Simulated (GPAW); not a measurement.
# Optical response of MgH2O2, part 2 of 2

Aim: the dielectric function of MgH2O2, and the optical constants that follow from it.

GPAW 26.7.0; DFT, RPBE, plane-wave PAW (GPAW data sets), scalar-relativistic, RPA, optical limit.

So far. Step 2 (Ground state): There is a gap, 4.43 eV on this mesh (points off the mesh can give less), so no carriers' term is needed.

### 4. Dielectric function, RPA

Transitions between filled and empty bands, summed over the zone, give the optical response, so mesh, band count and broadening shape it.

The induced potential is part of this response.

This step: DFT, RPBE, plane-wave PAW (GPAW data sets), scalar-relativistic, RPA, optical limit (GPAW 26.7.0).

The input, df.py:

```python
from gpaw.response.df import DielectricFunction

df = DielectricFunction('full.gpw', frequencies={'type': 'nonlinear', 'domega0': 0.03, 'omega2': 8},
                        ecut=50,
                        eta=0.05,
                        nbands=29,
                        txt='df.txt')
for direction in ['x', 'y', 'z']:
    df.get_dielectric_function(xc='RPA', direction=direction, filename=f'df_{direction}.csv')
```

Started as:

```console
$ OMP_NUM_THREADS=1 python df.py
```

Numbers of over 12 decimals in the logs are rounded to 6 here.

The log of the run:

```text
Using integrator: PointIntegrator
NonLinearFrequencyDescriptor(from 0.000 to 104.051 eV, 544 points)
Nonperiodic BCs:  [False False False]
Using integrator: PointIntegrator
NonLinearFrequencyDescriptor(from 0.000 to 104.051 eV, 544 points)
Nonperiodic BCs:  [False False False]

Calculating chi0 body with:
    Ground state adapter containing:
    Number of spins: 1
    Number of kpoints: 600
    Number of irreducible kpoints: 172
    Number of completely occupied states: 12
    Number of partially occupied states: 12

    Linear response parametrization:
    q_c: [0.0, 0.0, 0.0]
    Number of frequency points: 544
    Planewave cutoff: 50.0
    Number of bands: 29
    Number of planewaves: 35
    Broadening (eta): 0.05

Integrating chi0 body.

Symmetries of q_c:
    Direct symmetries (Uq -> q): 4
    Indirect symmetries (TUq -> q): 0
In total 4 allowed symmetries.

172 groups of equivalent kpoints. 71.333333% reduction.

Integral kind: spectral function

Calculating chi0 optical extensions with:
    Ground state adapter containing:
    Number of spins: 1
    Number of kpoints: 600
    Number of irreducible kpoints: 172
    Number of completely occupied states: 12
    Number of partially occupied states: 12

    Linear response parametrization:
    Number of frequency points: 544
    Planewave cutoff: 50.0
    Number of bands: 29
    Number of planewaves: 35
    Broadening (eta): 0.05
Integrating chi0 head and wings.

Symmetries of q_c:
    Direct symmetries (Uq -> q): 4
    Indirect symmetries (TUq -> q): 0
In total 4 allowed symmetries.

172 groups of equivalent kpoints. 71.333333% reduction.

Integral kind: spectral function wings
```

Elapsed: 9.5 s, on 1 thread of Arm Neoverse V2, shared host; peak memory 0.26 GiB.

Numbers from this step:

| Property | Result |
| --- | --- |
| electronic dielectric constant ε∞, mean over x, y and z (by symmetry where fewer were run) | 2.425 |

Some rows of df_x.csv (energy; Re and Im without local fields; Re and Im with them):

```text
0.000000, 2.554355, -0.000000, 2.454046, -0.000000
0.429336, 2.557444, 0.000722, 2.457031, 0.000698
0.878195, 2.567440, 0.001515, 2.466695, 0.001465
1.347938, 2.585893, 0.002435, 2.484559, 0.002359
1.840057, 2.615288, 0.003580, 2.513082, 0.003479
2.356191, 2.659854, 0.005139, 2.556475, 0.005014
2.898142, 2.727593, 0.007555, 2.622771, 0.007417
3.467895, 2.836946, 0.012257, 2.730602, 0.012140
4.067647, 3.057180, 0.029925, 2.950372, 0.030068
4.699832, 3.591426, 0.209238, 3.487753, 0.211905
5.367152, 2.915473, 0.625975, 2.790260, 0.643631
6.072622, 2.913694, 1.271204, 2.779349, 1.300896
6.819608, 2.985919, 1.499464, 2.845045, 1.532804
7.611886, 2.657998, 0.680390, 2.452798, 0.698614
8.453705, 3.065286, 0.908848, 2.829689, 0.919699
9.349861, 2.892983, 0.991471, 2.544464, 0.956313
10.305790, 2.500703, 1.394135, 2.110708, 1.269095
11.327680, 3.221854, 1.865864, 2.591911, 1.502976
12.422601, 2.262451, 3.559358, 2.127441, 2.462907
13.598673, 0.525503, 3.125414, 1.197770, 2.681314
14.865263, 0.575324, 2.239340, 0.905039, 1.978541
```

The Im ε has structure finer than the step of the table below, so its rows give means over 0.5 eV, whole bins alone (the curve runs from 0 to 15.0 eV). Peaks (eV: height): E ∥ x 6.87: 1.86, 7.91: 1.81, 10.74: 2.14, 11.56: 1.81, 12.67: 2.73, 13.60: 2.68, 14.49: 2.01; E ∥ y 5.22: 1.63, 7.91: 1.64, 9.82: 1.76, 10.66: 2.16, 12.67: 2.77, 13.60: 2.09, 14.77: 1.82; E ∥ z 8.45: 1.83, 9.48: 2.21, 10.45: 2.69, 12.10: 2.89, 12.92: 3.45, 13.60: 3.49.

Sum at mesh points, not converged in k; values under the direct gap are tails of Lorentzian lines. Im ε against photon energy; means over each step:

| photon energy (eV) | E ∥ x | E ∥ y | E ∥ z |
| --- | --- | --- | --- |
| 0.5 | 8.2e-4 | 7.7e-4 | 4.7e-4 |
| 1.0 | 0.00169 | 0.00160 | 9.4e-4 |
| 1.5 | 0.00269 | 0.00254 | 0.00145 |
| 2.0 | 0.00392 | 0.00370 | 0.00201 |
| 2.5 | 0.00558 | 0.00526 | 0.00265 |
| 3.0 | 0.00811 | 0.00763 | 0.00342 |
| 3.5 | 0.0128 | 0.0120 | 0.00439 |
| 4.0 | 0.0296 | 0.0268 | 0.00594 |
| 4.5 | 0.211 | 0.198 | 0.0122 |
| 5.0 | 0.874 | 0.812 | 0.0359 |
| 5.5 | 0.788 | 0.804 | 0.0806 |
| 6.0 | 1.18 | 1.09 | 0.0974 |
| 6.5 | 0.863 | 0.847 | 0.163 |
| 7.0 | 1.35 | 1.23 | 0.316 |
| 7.5 | 0.880 | 0.769 | 0.405 |
| 8.0 | 1.38 | 1.09 | 0.536 |
| 8.5 | 1.09 | 0.931 | 1.27 |
| 9.0 | 1.22 | 1.06 | 1.27 |
| 9.5 | 1.08 | 1.18 | 1.79 |
| 10.0 | 1.47 | 1.36 | 1.89 |
| 10.5 | 1.30 | 1.46 | 2.44 |
| 11.0 | 1.46 | 1.35 | 1.96 |
| 11.5 | 1.61 | 1.63 | 2.05 |
| 12.0 | 1.83 | 2.20 | 2.62 |
| 12.5 | 2.45 | 2.63 | 2.39 |
| 13.0 | 2.00 | 1.95 | 3.12 |
| 13.5 | 2.29 | 1.83 | 3.20 |
| 14.0 | 1.82 | 1.60 | 2.59 |
| 14.5 | 1.95 | 1.63 | 1.25 |

The reflectivity at normal incidence has structure finer than the step of the table below, so its rows give means over 0.5 eV, whole bins alone (the curve runs from 0 to 15.0 eV). Peaks (eV: height): E ∥ x 4.84: 11.0, 5.17: 11.5, 6.87: 10.6, 7.85: 10.4, 10.74: 11.6, 12.75: 14.8, 13.60: 15.6; E ∥ y 4.84: 10.5, 5.17: 10.9, 5.87: 9.59, 10.66: 11.8, 12.67: 15.8, 13.69: 12.1, 14.77: 10.4; E ∥ z 8.39: 13.3, 9.48: 13.9, 10.45: 14.8, 12.10: 15.1, 12.92: 18.2, 14.04: 24.3.

Sum at mesh points, not converged in k. Reflectivity at normal incidence against photon energy; means over each step:

| photon energy (eV) | E ∥ x (%) | E ∥ y (%) | E ∥ z (%) |
| --- | --- | --- | --- |
| 0.5 | 4.89 | 4.68 | 4.72 |
| 1.0 | 4.94 | 4.73 | 4.75 |
| 1.5 | 5.04 | 4.82 | 4.80 |
| 2.0 | 5.18 | 4.95 | 4.87 |
| 2.5 | 5.38 | 5.14 | 4.97 |
| 3.0 | 5.67 | 5.41 | 5.10 |
| 3.5 | 6.10 | 5.82 | 5.27 |
| 4.0 | 6.87 | 6.54 | 5.48 |
| 4.5 | 8.13 | 7.74 | 5.77 |
| 5.0 | 9.31 | 8.94 | 6.15 |
| 5.5 | 7.47 | 7.17 | 6.37 |
| 6.0 | 8.21 | 7.62 | 7.03 |
| 6.5 | 7.98 | 7.40 | 7.53 |
| 7.0 | 7.70 | 7.04 | 8.06 |
| 7.5 | 6.54 | 5.71 | 8.62 |
| 8.0 | 7.96 | 6.77 | 10.0 |
| 8.5 | 7.33 | 6.66 | 11.0 |
| 9.0 | 6.77 | 6.91 | 11.2 |
| 9.5 | 7.04 | 7.89 | 12.0 |
| 10.0 | 8.03 | 7.52 | 11.9 |
| 10.5 | 8.04 | 8.93 | 13.5 |
| 11.0 | 7.79 | 7.54 | 10.6 |
| 11.5 | 8.98 | 9.12 | 11.7 |
| 12.0 | 9.98 | 11.9 | 13.9 |
| 12.5 | 13.0 | 14.4 | 12.7 |
| 13.0 | 10.8 | 11.6 | 16.7 |
| 13.5 | 13.0 | 10.1 | 18.4 |
| 14.0 | 10.4 | 9.01 | 22.4 |
| 14.5 | 11.4 | 8.70 | 12.0 |

The loss function −Im 1/ε at q → 0 has structure finer than the step of the table below, so its rows give means over 0.5 eV, whole bins alone (the curve runs from 0 to 15.0 eV). Peaks (eV: height): E ∥ x 6.99: 0.248, 7.97: 0.235, 9.02: 0.220, 10.03: 0.249, 10.95: 0.296, 12.83: 0.369, 13.77: 0.441; E ∥ y 7.10: 0.210, 7.97: 0.242, 8.64: 0.177, 9.96: 0.248, 10.81: 0.288, 13.00: 0.433, 14.04: 0.454; E ∥ z 14.49: 0.823.

Sum at mesh points, not converged in k; values under the direct gap are tails of Lorentzian lines. Loss function −Im 1/ε at q → 0 against energy loss; means over each step:

| energy loss (eV) | E ∥ x | E ∥ y | E ∥ z |
| --- | --- | --- | --- |
| 0.5 | 1.4e-4 | 1.3e-4 | 8.0e-5 |
| 1.0 | 2.8e-4 | 2.7e-4 | 1.6e-4 |
| 1.5 | 4.3e-4 | 4.3e-4 | 2.4e-4 |
| 2.0 | 6.1e-4 | 6.0e-4 | 3.3e-4 |
| 2.5 | 8.4e-4 | 8.3e-4 | 4.3e-4 |
| 3.0 | 0.00116 | 0.00114 | 5.4e-4 |
| 3.5 | 0.00170 | 0.00167 | 6.8e-4 |
| 4.0 | 0.00339 | 0.00325 | 8.8e-4 |
| 4.5 | 0.0203 | 0.0202 | 0.00171 |
| 5.0 | 0.0770 | 0.0748 | 0.00470 |
| 5.5 | 0.0916 | 0.0983 | 0.0103 |
| 6.0 | 0.136 | 0.134 | 0.0109 |
| 6.5 | 0.0894 | 0.0976 | 0.0171 |
| 7.0 | 0.184 | 0.181 | 0.0309 |
| 7.5 | 0.125 | 0.126 | 0.0365 |
| 8.0 | 0.189 | 0.162 | 0.0393 |
| 8.5 | 0.142 | 0.130 | 0.0923 |
| 9.0 | 0.193 | 0.148 | 0.0857 |
| 9.5 | 0.146 | 0.140 | 0.122 |
| 10.0 | 0.206 | 0.199 | 0.135 |
| 10.5 | 0.159 | 0.160 | 0.173 |
| 11.0 | 0.228 | 0.207 | 0.203 |
| 11.5 | 0.193 | 0.187 | 0.168 |
| 12.0 | 0.200 | 0.197 | 0.205 |
| 12.5 | 0.240 | 0.271 | 0.214 |
| 13.0 | 0.327 | 0.403 | 0.237 |
| 13.5 | 0.319 | 0.373 | 0.267 |
| 14.0 | 0.398 | 0.437 | 0.399 |
| 14.5 | 0.393 | 0.394 | 0.691 |

The Im ε, E ∥ x has structure finer than the step of the table below, so its rows give means over 0.5 eV, whole bins alone (the curve runs from 0 to 15.0 eV). Peaks (eV: height): without local fields 6.87: 1.81, 7.91: 1.78, 9.89: 1.95, 10.74: 2.44, 11.56: 2.39, 12.67: 3.72, 13.60: 3.13; with local fields 6.87: 1.86, 7.91: 1.81, 10.74: 2.14, 11.56: 1.81, 12.67: 2.73, 13.60: 2.68, 14.49: 2.01.

Sum at mesh points, not converged in k; values under the direct gap are tails of Lorentzian lines. Table of Im ε, E ∥ x by photon energy; means over each step:

| photon energy (eV) | without local fields | with local fields |
| --- | --- | --- |
| 0.5 | 8.5e-4 | 8.2e-4 |
| 1.0 | 0.00175 | 0.00169 |
| 1.5 | 0.00277 | 0.00269 |
| 2.0 | 0.00403 | 0.00392 |
| 2.5 | 0.00571 | 0.00558 |
| 3.0 | 0.00824 | 0.00811 |
| 3.5 | 0.0129 | 0.0128 |
| 4.0 | 0.0295 | 0.0296 |
| 4.5 | 0.208 | 0.211 |
| 5.0 | 0.857 | 0.874 |
| 5.5 | 0.767 | 0.788 |
| 6.0 | 1.15 | 1.18 |
| 6.5 | 0.850 | 0.863 |
| 7.0 | 1.31 | 1.35 |
| 7.5 | 0.861 | 0.880 |
| 8.0 | 1.35 | 1.38 |
| 8.5 | 1.07 | 1.09 |
| 9.0 | 1.21 | 1.22 |
| 9.5 | 1.12 | 1.08 |
| 10.0 | 1.60 | 1.47 |
| 10.5 | 1.46 | 1.30 |
| 11.0 | 1.67 | 1.46 |
| 11.5 | 2.08 | 1.61 |
| 12.0 | 2.58 | 1.83 |
| 12.5 | 3.44 | 2.45 |
| 13.0 | 2.56 | 2.00 |
| 13.5 | 2.82 | 2.29 |
| 14.0 | 2.06 | 1.82 |
| 14.5 | 2.23 | 1.95 |

Optical constants at common wavelengths, from n + ik = √ε:

| wavelength (nm) | n x | k x | R (%) x | 1/α x | n y | k y | R (%) y | 1/α y |
| --- | --- | --- | --- | --- | --- | --- | --- | --- |
| 633 | 1.59 | 0.001 | 5.2 | 42 µm | 1.57 | 0.001 | 4.9 | 44 µm |
| 532 | 1.60 | 0.002 | 5.3 | 27 µm | 1.58 | 0.001 | 5.1 | 29 µm |
| 450 | 1.61 | 0.002 | 5.5 | 17 µm | 1.60 | 0.002 | 5.3 | 18 µm |
| 365 | 1.65 | 0.003 | 6.0 | 8.5 µm | 1.63 | 0.003 | 5.7 | 8.9 µm |
| 308 | 1.71 | 0.008 | 6.9 | 3.1 µm | 1.69 | 0.007 | 6.5 | 3.3 µm |
| 248 | 1.72 | 0.116 | 7.2 | 171 nm | 1.69 | 0.131 | 6.8 | 151 nm |
| 193 | 1.71 | 0.140 | 7.1 | 110 nm | 1.68 | 0.175 | 6.8 | 88 nm |

Below the direct gap, k and the depth come from the tails of the Lorentzian lines, not from transitions.

Rows near the edge hang on the gap, which this functional as a rule makes too small, and phonon-assisted absorption is left out.

### 5. What came out

```yaml
electronic_dielectric_constant_eps_infinity_mean_over_x_y_and_z_by_symmetry_where_fewer_were_run_rpa: 2.42
```

**Reading.** At this level (RPBE, RPA) MgH2O2 has a mean ε∞ = 2.42 and n = 1.57 at 1550 nm (E ∥ x). On the mesh the gap is 4.43 eV and the least direct gap 4.43 eV. Local fields change the static value along x from 2.55 to 2.45 (-4 %). The static values by axis are 2.45 (x), 2.41 (y), 2.42 (z). Excitons and phonon-assisted transitions are missing; RPBE gaps are as a rule too small, which pulls the onset down and ε∞ up. In this version of GPAW the matrix elements of the optical limit are incomplete, which can lower ε − 1 by up to a tenth where first-row anions or d states rule, and shift it by more in d metals. The sum runs over mesh points 0.23 Å⁻¹ apart with no interpolation, so peaks are partly noise of the mesh and static values carry its error.

[Machine, clock and banner lines and Python warnings are left out of the logs.]

[Logs are printed without paths, hosts, clocks, repeated set-up lines and the standing remarks that a program may print on its own settings, such as how far it seeks lower states.]

[Hosts, paths, dates, database ids (printed as entryN), source tags and the programs' standing remarks are cut or masked in the printed files.]
